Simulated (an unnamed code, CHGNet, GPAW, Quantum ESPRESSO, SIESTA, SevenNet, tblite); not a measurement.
# SIESTA runs on P3N5 (Imm2) (96 atoms)

How do the settings of SIESTA change the result for P3N5 (Imm2) (96 atoms)? A plane-wave run serves as the yardstick.

Program: SIESTA 5.4.2. Level of theory: the method is named at each step. Results are calculated unless marked as measured.

### Step 1. The starting structure

The cell holds 96 atoms: 36 P and 60 N. Cell: a = 7.839 Å, b = 12.872 Å, c = 8.801 Å, α = 90.0°, β = 90.0°, γ = 90.0°. It derives from P3N5 (Imm2), repeated 3×1×2. P3N5, space group Imm2, structure from the Crystallography Open Database, 3 x 1 x 2 conventional cells; positions as listed. Then every atom was moved at random, 0.02 Å r.m.s. a Cartesian component.

The yardstick, on the same geometry:

* method: Kohn-Sham DFT, PBE, SSSP efficiency 1.3.0 pseudopotentials, plane waves (Quantum ESPRESSO 7.5); sssp-pbe-1.3.0-efficiency, cutoffs 60/480 Ry, Γ point
* r.m.s. force component: 1.312 eV/Å
* longest force: 3.931 eV/Å
* pressure: 7.996 GPa
* gap (highest filled to lowest empty level): 2.542 eV
* time: 3.7 min on 4 MPI ranks of Arm Neoverse V2, shared host
* CPU time: 15 min

### Step 2. PBE, DZP, shift 0.01 Ry, mesh 500 Ry

Method: Kohn-Sham DFT, PBE, PseudoDojo 0.4.1 norm-conserving pseudopotentials (converted to PSML), numerical atomic orbitals (DZP), diagonalisation.

The .psml files are PseudoDojo norm-conserving potentials that we converted to this format, checked against plane waves on the same files for H, C, O, Si, Ge and Ca alone.

input.fdf reads:

```
SystemLabel cell
NumberOfAtoms 96
NumberOfSpecies 2
%block ChemicalSpeciesLabel
  1 15 P
  2 7 N
%endblock ChemicalSpeciesLabel
LatticeConstant 1.0 Ang
%block LatticeVectors
  7.83930 0.00000 0.00000
  0.00000 12.87210 0.00000
  0.00000 0.00000 8.80060
%endblock LatticeVectors
PAO.BasisSize DZP
PAO.EnergyShift 0.01 Ry
XC.Functional GGA
XC.Authors PBE
MeshCutoff 500 Ry
%block kgrid_Monkhorst_Pack
  1 0 0 0.0
  0 1 0 0.0
  0 0 1 0.0
%endblock kgrid_Monkhorst_Pack
SolutionMethod diagon
OccupationFunction FD
ElectronicTemperature 580 K
SCF.Mixer.Method Pulay
SCF.Mixer.Weight 0.05
SCF.Mixer.History 8
SCF.Mix Hamiltonian
MaxSCFIterations 300
SCF.DM.Tolerance 1e-04
SCF.H.Tolerance 1.0e-3 eV
WriteForces T
Write.HirshfeldPop T
Write.VoronoiPop T
Write.DM F
Write.H F
XML.Write F
AtomicCoordinatesFormat Fractional
%block AtomicCoordinatesAndAtomicSpecies
  0.99881 0.32021 0.26868 1
  0.00218 0.68041 0.26958 1
  0.16772 0.81976 0.02129 1
  0.16417 0.18182 0.01962 1
  0.00264 0.00269 0.34261 1
  0.16467 0.49899 0.08881 1
  0.16538 0.39460 0.20852 2
  0.16643 0.60650 0.21281 2
  0.00025 0.89467 0.45687 2
  0.99612 0.10473 0.45742 2
  0.16904 0.99994 0.23908 2
  0.99641 0.50384 0.49418 2
  0.00110 0.22321 0.14228 2
  0.00410 0.77179 0.14171 2
  0.16869 0.72593 0.39125 2
  0.16414 0.27365 0.39124 2
  0.99935 0.31854 0.76830 1
  0.99443 0.68223 0.76864 1
  0.16742 0.81960 0.52249 1
  0.16661 0.17929 0.52320 1
  0.99916 0.99986 0.84407 1
  0.16756 0.50106 0.59563 1
  0.16540 0.39225 0.71140 2
  0.16734 0.60620 0.71164 2
  0.00373 0.89394 0.95892 2
  0.00231 0.10370 0.96274 2
  0.16614 0.00021 0.74240 2
  0.00450 0.49841 0.98987 2
  0.99943 0.22544 0.64419 2
  0.99963 0.77302 0.64146 2
  0.16549 0.72350 0.88905 2
  0.16715 0.27390 0.89241 2
  0.34055 0.31743 0.27149 1
  0.33090 0.68096 0.27232 1
  0.49816 0.81940 0.02337 1
  0.49362 0.18100 0.01840 1
  0.33345 0.00042 0.34881 1
  0.49994 0.49964 0.09492 1
  0.49735 0.39659 0.20743 2
  0.49986 0.60759 0.21005 2
  0.33029 0.89460 0.46506 2
  0.33134 0.10288 0.45883 2
  0.49811 0.99944 0.24247 2
  0.34095 0.49974 0.49170 2
  0.33226 0.22687 0.13953 2
  0.33316 0.77140 0.14120 2
  0.50055 0.72477 0.39459 2
  0.50030 0.27400 0.38795 2
  0.33584 0.31667 0.77125 1
  0.33245 0.68124 0.77345 1
  0.49932 0.81599 0.52158 1
  0.50122 0.17920 0.52482 1
  0.32800 0.99922 0.84627 1
  0.50283 0.49857 0.59632 1
  0.49868 0.39498 0.71170 2
  0.50435 0.60283 0.71215 2
[... 36 atom lines left out ...]
  0.66704 0.22313 0.64134 2
  0.66921 0.77413 0.63792 2
  0.83343 0.72904 0.89243 2
  0.83163 0.27508 0.89143 2
%endblock AtomicCoordinatesAndAtomicSpecies
```

Command:

```bash
$ OMP_NUM_THREADS=1 mpirun -np 4 siesta < input.fdf > output.txt
```

The log of the run:

```text
Version         : 5.4.2
reinit: System Name:
reinit: System Label: cell
initatom: Reading input for the pseudopotentials and atomic orbitals ----------
Species number:   1 Atomic number:   15 Label: P
Species number:   2 Atomic number:    7 Label: N
Ground state valence configuration (from tables):   3s02  3p03  3d00  4f00
Ground state valence configuration (from tables):   2s02  2p03  3d00  4f00
---- Processing specs for species: P
GGA--PBE XC_GGA_X_PBE--XC_GGA_C_PBE pb
---- Processing specs for species: N
GGA--PBE XC_GGA_X_PBE--XC_GGA_C_PBE pb
P pseudopotential only contains V_ls up to l=2 -- lmxkb reset.
N pseudopotential only contains V_ls up to l=1 -- lmxkb reset.
Using PAO.SplitTailNorm
%block ChemicalSpeciesLabel
    1   15 P                       # Species index, atomic number, species label
    2    7 N                       # Species index, atomic number, species label
%endblock ChemicalSpeciesLabel
%block PAO.Basis                 # Define Basis set
P                     2                    # Species label, number of l-shells
 n=3   0   2                         # n, l, Nzeta
   4.859      3.414
   1.000      1.000
 n=3   1   2 P   1                   # n, l, Nzeta, Polarization, NzetaPol
   6.081      4.321
   1.000      1.000
N                     2                    # Species label, number of l-shells
 n=2   0   2                         # n, l, Nzeta
   3.944      2.617
   1.000      1.000
 n=2   1   2 P   1                   # n, l, Nzeta, Polarization, NzetaPol
   4.781      3.167
   1.000      1.000
%endblock PAO.Basis
coor:   Atomic-coordinates input format  =     Fractional
siesta: System type = bulk
initatomlists: Number of atoms, orbitals, and projectors:     96  1248  1128
siesta: ******************** Simulation parameters ****************************
Total number of electrons:   480.000000
Total ionic charge:   480.000000
 Kpoints in:            1 . Kpoints trimmed:            1
siesta: k-grid: Number of k-points = 1
siesta: k-points from Monkhorst-Pack grid
siesta: k-cutoff (effective) =     3.920 Ang
siesta: k-point supercell and displacements
siesta: k-grid:     1     0     0      0.000
siesta: k-grid:     0     1     0      0.000
siesta: k-grid:     0     0     1      0.000
                     ====================================
                        Single-point calculation
                     ====================================
outcell: Unit cell vectors (Ang):
        7.839300    0.000000    0.000000
        0.000000   12.872100    0.000000
        0.000000    0.000000    8.800600
outcell: Cell vector modules (Ang)   :    7.839300   12.872100    8.800600
outcell: Cell angles (23,13,12) (deg):     90.0000     90.0000     90.0000
outcell: Cell volume (Ang**3)        :    888.0532
Gamma-point calculation with multiply-connected orbital pairs
Gamma-point calculation with multiply-connected orbital pairs
Folding of H and S implicitly performed
Folding of H and S implicitly performed
new_DM -- step:     1
Initializing Density Matrix...
Attempting to read DM from file... Failed...
DM filled with atomic data:
InitMesh: MESH = 108 x 180 x 120 = 2332800
InitMesh: Mesh cutoff (required, used) =   500.000   513.854 Ry
stepf: Fermi-Dirac step function
        iscf     Eharris(eV)        E_KS(eV)     FreeEng(eV)     dDmax    Ef(eV) dHmax(eV)
   scf:    1   -23055.616565   -23606.221836   -23606.221836  1.627686 -4.524811  7.946861
   scf:    2   -23645.212619   -23626.105726   -23626.105726  0.014976 -4.478670  6.829045
   scf:    3   -23720.830022   -23692.908993   -23692.908993  0.116879 -3.320234  1.395831
   scf:    4   -23692.179891   -23692.583163   -23692.583163  0.005355 -3.318619  1.666877
   scf:    5   -23693.918771   -23693.775588   -23693.775588  0.020598 -3.319982  0.384289
   scf:    6   -23693.869150   -23693.825892   -23693.825892  0.005037 -3.330289  0.236568
[...]
scf:   13   -23693.867633   -23693.867619   -23693.867619  0.000231 -3.367139  0.001635
   scf:   14   -23693.867622   -23693.867620   -23693.867620  0.000024 -3.367114  0.001443
   scf:   15   -23693.867624   -23693.867623   -23693.867623  0.000059 -3.366941  0.000773
SCF Convergence by DM+H criterion
max |DM_out - DM_in|         :     0.0000594096
max |H_out - H_in|      (eV) :     0.0007729467
SCF cycle converged after 15 iterations
Using DM_out to compute the final energy and forces
siesta: E_KS(eV) =           -23693.8676
siesta: E_KS - E_eggbox =    -23693.8676
siesta: Atomic forces (eV/Ang):
     1    1.266890   -1.664275    2.593340
     2   -0.504207    0.983650    3.022527
     3   -0.794730   -2.529047    2.069269
     4    0.433963    0.360881    2.748875
     5   -1.228964   -1.594021   -1.011532
     6    1.985202    0.212951    3.143250
[...]
94   -0.256190    0.483026   -0.029011
    95   -0.124179   -2.821717   -2.621129
    96    0.663822    1.466353   -1.679623
----------------------------------------
   Tot    0.003149    0.001094   -0.000331
----------------------------------------
   Max    3.741497
   Res    1.388689    sqrt( Sum f_i^2 / 3N )
----------------------------------------
   Max    3.741497    constrained
Stress tensor Voigt[x,y,z,yz,xz,xy] (kbar):     -200.67     -114.07      -54.13       -4.37      -14.49       -4.32
(Free)E + p*V (eV/cell)   -23625.7142
Target enthalpy (eV/cell)   -23693.8676
siesta: Program's energy decomposition (eV):
siesta: Ebs     =     -6465.589418
siesta: Eions   =     40104.807431
siesta: Ena     =      9682.194386
siesta: Ekin    =     14824.179807
siesta: Enl     =      -882.903365
siesta: DEna    =       -47.544897
siesta: DUscf   =        45.820220
siesta: Ex      =     -6599.026313
siesta: Ec      =      -611.780029
siesta: Exc     =     -7210.806342
siesta: Eharris =    -23693.867624
siesta: Etot    =    -23693.867623
siesta: FreeEng =    -23693.867623
siesta: Final energy (eV):
siesta:  Band Struct. =   -6465.589418
siesta:       Kinetic =   14824.179807
siesta:       Hartree =    4929.954494
siesta:         Exch. =   -6599.026313
siesta:         Corr. =    -611.780029
siesta:   Exch.-corr. =   -7210.806342
siesta:  Ion-electron =  -23147.747156
siesta:       Ion-ion =  -13089.448426
siesta:         Total =  -23693.867623
siesta:         Fermi =      -3.366941
siesta: Stress tensor (static) (eV/Ang**3):
siesta:    -0.125251   -0.002695   -0.009043
siesta:    -0.002695   -0.071199   -0.002729
siesta:    -0.009043   -0.002729   -0.033785
siesta: Cell volume =        888.053176 Ang**3
siesta: Pressure (static):
siesta:                Solid            Molecule  Units
siesta:           0.00083586          0.00067272  Ry/Bohr**3
siesta:           0.07674473          0.06176659  eV/Ang**3
siesta:         122.95861070         98.96099300  kBar
    Orbital volume contribution        =          34.432345 eV
    (Free)E + p_basis*V_orbitals       =      -23659.435278 eV
    (Free)Eharris+ p_basis*V_orbitals  =      -23659.435279 eV
Hirshfeld Atomic Populations:
Atom #   charge [q] valence [e]  Species
     1     0.363601    4.636399  P
     2     0.364166    4.635834  P
     3     0.364818    4.635182  P
     4     0.364978    4.635022  P
     5     0.353507    4.646493  P
     6     0.358648    4.641352  P
     7    -0.205386    5.205386  N
     8    -0.197076    5.197076  N
     9    -0.202608    5.202608  N
    10    -0.187322    5.187322  N
    11    -0.264670    5.264670  N
    12    -0.274559    5.274559  N
[...]
--------------------
 Total    -0.000004
Voronoi Atomic Populations:
Atom #   charge [q] valence [e]  Species
[...]
84     0.466784    4.533216  P
    85     0.461824    4.538176  P
    86     0.472798    4.527202  P
[...]
94    -0.280733    5.280733  N
    95    -0.278725    5.278725  N
    96    -0.277479    5.277479  N
--------------------
 Total    -0.000004
```

Banners, paths, timers and routine set-up lines are dropped from the logs unmarked, and long logs keep their key lines alone; longer cuts are marked.

Compared with the plane-wave run:

```yaml
r_m_s_force_component: 1.389 eV/Å
r_m_s_difference_of_force_components: 153.8 meV/Å
longest_difference_of_force_vectors: 473.3 meV/Å
force_difference_over_r_m_s_force: 11.72 %
slope_of_forces_against_the_reference_s: 1.053
correlation_of_force_components: 0.9951
spacing_of_highest_filled_and_lowest_empty_level: 2.349 eV
gap_difference: -0.1931 eV
pressure: 12.3 GPa
pressure_difference: 4.3 GPa
```

This run lies far from the reference in forces at the same functional.

Length of the force difference by element (eV/Å):

| element | atoms | mean | most |
| --- | --- | --- | --- |
| N | 60 | 0.22 | 0.47 |
| P | 36 | 0.26 | 0.41 |

Levels nearest the highest filled one (eV from it): -1.25, -1.22, -1.14, -1.13, -0.92, -0.89, -0.85, -0.78, -0.70, -0.54, -0.41, 0.00, 2.35, 2.53, 2.57, 2.60, 2.76, 2.85, 3.00, 3.09, 3.23, 3.26, 3.33, 3.37.

Local excerpt of 9 atoms (numbers count through the whole input) about N59, whose charge lies farthest from its element's mean; x, y, z are measured from there.

| atom | x | y | z | distance (Å) | bonds | Hirshfeld charge (e) | Fx | Fy | Fz (eV/Å) |
| --- | --- | --- | --- | --- | --- | --- | --- | --- | --- |
| N59 | 0.00 | 0.00 | 0.00 | 0.00 | 2 | -0.28 | -3.74 | -0.06 | 0.51 |
| P85 | 1.25 | -0.02 | 0.92 | 1.56 | 4 | 0.34 | 0.46 | 1.43 | 1.17 |
| P53 | -1.39 | -0.01 | 0.93 | 1.67 | 4 | 0.37 | 3.34 | 0.34 | -0.91 |
| N91 | 2.56 | 0.02 | 0.04 | 2.56 | 2 | -0.27 | 1.06 | -0.17 | -0.35 |
| N89 | 1.25 | -1.33 | 1.92 | 2.65 | 3 | -0.20 | 0.13 | 0.54 | -0.04 |
| N27 | -2.65 | 0.01 | 0.02 | 2.66 | 2 | -0.26 | -0.47 | 0.03 | -0.55 |
| N90 | 1.25 | 1.35 | 1.96 | 2.69 | 3 | -0.21 | 0.04 | -1.58 | -1.05 |
| N58 | -1.35 | 1.35 | 1.95 | 2.73 | 3 | -0.19 | -0.79 | -1.83 | -1.04 |
| N57 | -1.38 | -1.36 | 1.95 | 2.74 | 3 | -0.19 | 0.97 | 1.62 | -0.69 |

Forces lie 12 % from the reference's.

### Step 3. PBE, DZP, shift 0.04 Ry, mesh 500 Ry

Method: Kohn-Sham DFT, PBE, PseudoDojo 0.4.1 norm-conserving pseudopotentials (converted to PSML), numerical atomic orbitals (DZP), diagonalisation.

Changes to input.fdf since step 2:

```diff
@@ -14,3 +14,3 @@
 PAO.BasisSize DZP
-PAO.EnergyShift 0.01 Ry
+PAO.EnergyShift 0.04 Ry
 XC.Functional GGA
```

Command:

```bash
$ OMP_NUM_THREADS=1 mpirun -np 2 siesta < input.fdf > output.txt
```

The log of the run:

```text
Version         : 5.4.2
reinit: System Name:
reinit: System Label: cell
initatom: Reading input for the pseudopotentials and atomic orbitals ----------
Species number:   1 Atomic number:   15 Label: P
Species number:   2 Atomic number:    7 Label: N
Ground state valence configuration (from tables):   3s02  3p03  3d00  4f00
Ground state valence configuration (from tables):   2s02  2p03  3d00  4f00
---- Processing specs for species: P
GGA--PBE XC_GGA_X_PBE--XC_GGA_C_PBE pb
---- Processing specs for species: N
GGA--PBE XC_GGA_X_PBE--XC_GGA_C_PBE pb
[... lines left out ...]
stepf: Fermi-Dirac step function
        iscf     Eharris(eV)        E_KS(eV)     FreeEng(eV)     dDmax    Ef(eV) dHmax(eV)
[... lines left out ...]
SCF Convergence by DM+H criterion
[... lines left out ...]
SCF cycle converged after 15 iterations
[... lines left out ...]
   Max    3.710655
[... lines left out ...]
   Max    3.710655    constrained
Stress tensor Voigt[x,y,z,yz,xz,xy] (kbar):      -67.10       45.96      127.52       -4.40      -14.83       -4.02
[... lines left out ...]
siesta: FreeEng =    -23663.229011
[... lines left out ...]
siesta:       Ion-ion =  -14049.552679
siesta:         Total =  -23663.229011
siesta:         Fermi =      -1.027596
siesta: Stress tensor (static) (eV/Ang**3):
siesta:    -0.041880   -0.002509   -0.009256
siesta:    -0.002509    0.028688   -0.002749
siesta:    -0.009256   -0.002749    0.079589
siesta: Cell volume =        888.053176 Ang**3
siesta: Pressure (static):
siesta:                Solid            Molecule  Units
siesta:          -0.00024105         -0.00042201  Ry/Bohr**3
siesta:          -0.02213235         -0.03874686  eV/Ang**3
siesta:         -35.45993083        -62.07931023  kBar
    Orbital volume contribution        =          19.417644 eV
    (Free)E + p_basis*V_orbitals       =      -23643.811367 eV
    (Free)Eharris+ p_basis*V_orbitals  =      -23643.811368 eV
Hirshfeld Atomic Populations:
Atom #   charge [q] valence [e]  Species
     1     0.300779    4.699221  P
     2     0.300844    4.699156  P
     3     0.301307    4.698693  P
[...]
7    -0.166815    5.166815  N
     8    -0.154230    5.154230  N
     9    -0.163171    5.163171  N
[...]
--------------------
 Total     0.000031
Voronoi Atomic Populations:
Atom #   charge [q] valence [e]  Species
[...]
85     0.459460    4.540540  P
    86     0.470318    4.529682  P
[...]
95    -0.282416    5.282416  N
    96    -0.286362    5.286362  N
--------------------
 Total     0.000031
```

Numbers from this run, and their distance from the reference:

| Property | Result |
| --- | --- |
| r.m.s. force component | 1.378 eV/Å |
| r.m.s. difference of force components | 157 meV/Å |
| longest difference of force vectors | 524.2 meV/Å |
| force difference over r.m.s. force | 11.96 % |
| slope of forces against the reference's | 1.045 |
| correlation of force components | 0.9944 |
| gap (highest filled to lowest empty level) | 2.462 eV |
| gap difference | -0.0796 eV |
| pressure | -3.546 GPa |
| pressure difference | -11.54 GPa |

This is a coarse setting, run to see what it loses.

Against the first run (12 %), the force difference from the reference is 12 %.

### Step 4. Side by side

Differences are against the plane-wave reference, forces as r.m.s. over components; share is that over the reference's r.m.s. force, slope the least-squares factor from reference forces to these. Total energies of different programs have different zeros and aren't compared.

| run | Δ force, r.m.s. (meV/Å) | share (%) | slope | Δ pressure (GPa) | Δ gap (eV) | cores | CPU time | memory (GiB) |
| --- | --- | --- | --- | --- | --- | --- | --- | --- |
| reference | - | - | - | - | - | 4 | 15 min | 3.2 |
| SIESTA PBE, DZP, shift 0.01 Ry, mesh 500 Ry | 154 | 11.7 | 1.053 | 4.30 | -0.193 | 4 | - | - |
| SIESTA PBE, DZP, shift 0.04 Ry, mesh 500 Ry (coarse) | 157 | 12.0 | 1.045 | -11.5 | -0.0796 | 2 | - | - |

Rows marked coarse were listed beforehand as settings not expected to be converged; some can still land near the reference.

CPU time is summed over cores on a shared host, where runs went side by side, so it is rough. Memory under MPI is the largest rank's times the ranks.

### Step 5. Results

- nearest in forces: a tie at 12 % of 2 runs: SIESTA PBE, DZP, shift 0.01 Ry, mesh 500 Ry; SIESTA PBE, DZP, shift 0.04 Ry, mesh 500 Ry (coarse)

In words: The PBE run in local orbitals, coarse settings apart, differs by 12 % (SIESTA PBE, DZP, shift 0.01 Ry, mesh 500 Ry); basis, grid and potentials can all enter. Runs with settings chosen to be coarse differ by 12 % (SIESTA PBE, DZP, shift 0.04 Ry, mesh 500 Ry), their programs' other errors included. Of the electronic-structure runs, SIESTA PBE, DZP, shift 0.01 Ry, mesh 500 Ry is among the nearest, at 12 %; its pressure misses by +4.3 GPa. At the same functional, gaps differ from the reference's 2.54 eV by between -0.19 and -0.08 eV. These are spacings on the run's k-points, which needn't hold the band edges. In pressure, SIESTA PBE, DZP, shift 0.04 Ry, mesh 500 Ry misses by -11.5 GPa, at the same functional. The reference's pressure holds the uncorrected Pulay stress of its 60 Ry basis, so small pressure differences, and their order, may be the reference's own error. The reference's stress is far from hydrostatic: its diagonal is 14.1, 7.7, 2.2 GPa, compression counted positive. The reference's pressure of 8.0 GPa belongs to a cell and atoms that aren't relaxed at this level. The electronic-structure runs sample only Γ, in a cell whose shortest periodic width is 8 Å.

[Also dropped from logs without a mark: logging warnings of Python, and SIESTA's first energy breakdown and zero terms.]

[Logs are printed without paths, hosts, clocks, repeated set-up lines and the standing remarks that a program may print on its own settings, such as how far it seeks lower states.]

[Hosts, paths, dates, database ids (printed as entryN), source tags and the programs' standing remarks are cut or masked in the printed files.]
